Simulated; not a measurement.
An input for the program (SiO2 (P3_221)):

```yaml
crystal:
  lattice:
    - [4.9655236, 0.0, 0.0]
    - [-2.4827618, 4.3002695807, 0.0]
    - [0.0, 0.0, 5.462484]
  atoms:
    - { symbol: Si, position: [0.4710425155, 0.0, 0.6666666667] }
    - { symbol: Si, position: [0.0, 0.4710425155, 0.3333333333] }
    - { symbol: Si, position: [0.5289574845, 0.5289574845, 0.0] }
    - { symbol: O, position: [0.4121250295, 0.2656777498, 0.7862798796] }
    - { symbol: O, position: [0.7343222502, 0.1464472797, 0.4529465463] }
    - { symbol: O, position: [0.8535527203, 0.5878749705, 0.119613213] }
    - { symbol: O, position: [0.2656777498, 0.4121250295, 0.2137201204] }
    - { symbol: O, position: [0.1464472797, 0.7343222502, 0.5470534537] }
    - { symbol: O, position: [0.5878749705, 0.8535527203, 0.880386787] }
kpoints:
  mp_grid: { grid: [6, 6, 2] }
hamiltonian:
  xc: pbe
  pseudopotentials: { kind: paw, paw: { folder: soft_1 } }
scf:
  occupations: { method: fixed }
gw:
  n_empty_bands: 425
  ecut_chi: 140
  qp_bands: [v3, c3]
  qp_kpoints: band_edges
  screening: { model: contour_deformation }
```

```sh
dft run input.yaml --threads 3 --pin off --max-ram 92160MiB --backend cuda --events-out ev --progress --plain --runs-dir out --devices 1 --max-vram 13GiB
```

Q: How long will it take on 1 × NVIDIA H100 80GB HBM3 (shared by 6 runs) with 3 threads of AMD EPYC 7R13 (Zen 3), shared host, and how much memory?

It took 63 s; on shared hardware allow 31 s to 2.1 min. Peak host memory was 1.7 GiB. The sizes that set the cost: 2293 plane waves a state, 14 irreducible k points, 449 bands summed, 443 plane waves in the screening and 8 SCF cycles.

The screening grows as filled bands × empty bands × pairs of k points, times the square of the screening basis for the matrix.

[Paths, hosts, dates, memory and timing lines, banners, echoed tables and standing remarks are left out of the program output.]

[Logs are printed without paths, hosts, clocks, repeated set-up lines and the standing remarks that a program may print on its own settings, such as how far it seeks lower states.]

[Runs of the session that timed out or met a known fault of the program may be left out.]

[Cells called generated may have been cut or substituted from an entry of the Crystallography Open Database or the Materials Project.]

[Hosts, paths, dates, database ids (printed as entryN), source tags and the programs' standing remarks are cut or masked in the printed files.]
